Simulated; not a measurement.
## NbC (Niobocarbide, Fm-3m): energy less the reference against strain, fitted and tested on a withheld row

System: NbC (Niobocarbide, Fm-3m), 1 C and 1 Nb in the cell. From the study “NbC (Niobocarbide, Fm-3m) under uniaxial strain along [110]”.

Method: DFT PBEsol, scalar-relativistic, plane waves, PAW; PAW set soft_1. Settings shared by all rows: cutoff 420 eV, 16×16×16 k-mesh. The runs are without spin polarisation, although the cell has an odd electron count. The PAW files were made for PBE; the program adapts parts of them to the functional of the run, but their partial waves stay those of PBE, an approximation that was not tested in this session. Only the zone centre was solved, so an instability at another wavevector cannot show here.

Stress is positive in compression; energies are extrapolated to zero smearing, and E0 is that at rest; the edges not held and the atoms are relaxed in each cell; all runs use 16×16×16 k points and Methfessel-Paxton smearing of 0.2 eV.

Results; the value marked ? is withheld:

```csv
strain (%),energy less the reference (meV/atom)
-4,?
-3,15.89
-2,6.96
-1,1.72
0,0.00
1,1.67
2,6.62
3,14.69
4,25.60
```

What energy less the reference should the row at strain = -4 % hold? Fit a suitable law to the other rows.

**Law.** Counted from rest, the energy starts with the square of the strain, and a cubic term holds the first anharmonic part. In symbols, E = c2 x² + c3 x³, x in %, with energy less the reference in meV/atom.

**Fit.** Least squares on 7 rows gives c2 = 1.6959 and c3 = -0.023472.

```csv
strain (%),computed,fit,computed − fit
-3,15.89,15.897,-0.007
-2,6.96,6.971,-0.011
-1,1.72,1.719,0.001
1,1.67,1.672,-0.002
2,6.62,6.596,0.024
3,14.69,14.629,0.061
4,25.60,25.632,-0.032
```

The cubic term is negative, so stretching costs less than compression of the same size.

**Prediction.** At strain = -4 % the law predicts 28.637 meV/atom. The computed value is 28.66 meV/atom, 0.023 above the prediction. The row lies beyond the fitted rows, so this is an extrapolation. The miss is about equal to the rms residual of the fit, 0.028.

Wall times in the study that this comes from, which may hold more runs than are used here (PBEsol, NbC, 2 atoms, k-mesh 16×16×16, cutoff 420 eV), all on 4 threads of Arm Neoverse N1, shared host:

| run | runs | wall time |
| --- | --- | --- |
| cell relaxation | 10 | 4.4 to 40 s each |
| DFPT phonons | 9 | 15 to 63 s each |

[Logs are printed without paths, hosts, clocks, repeated set-up lines and the standing remarks that a program may print on its own settings, such as how far it seeks lower states.]

[Hosts, paths, dates, database ids (printed as entryN), source tags and the programs' standing remarks are cut or masked in the printed files.]
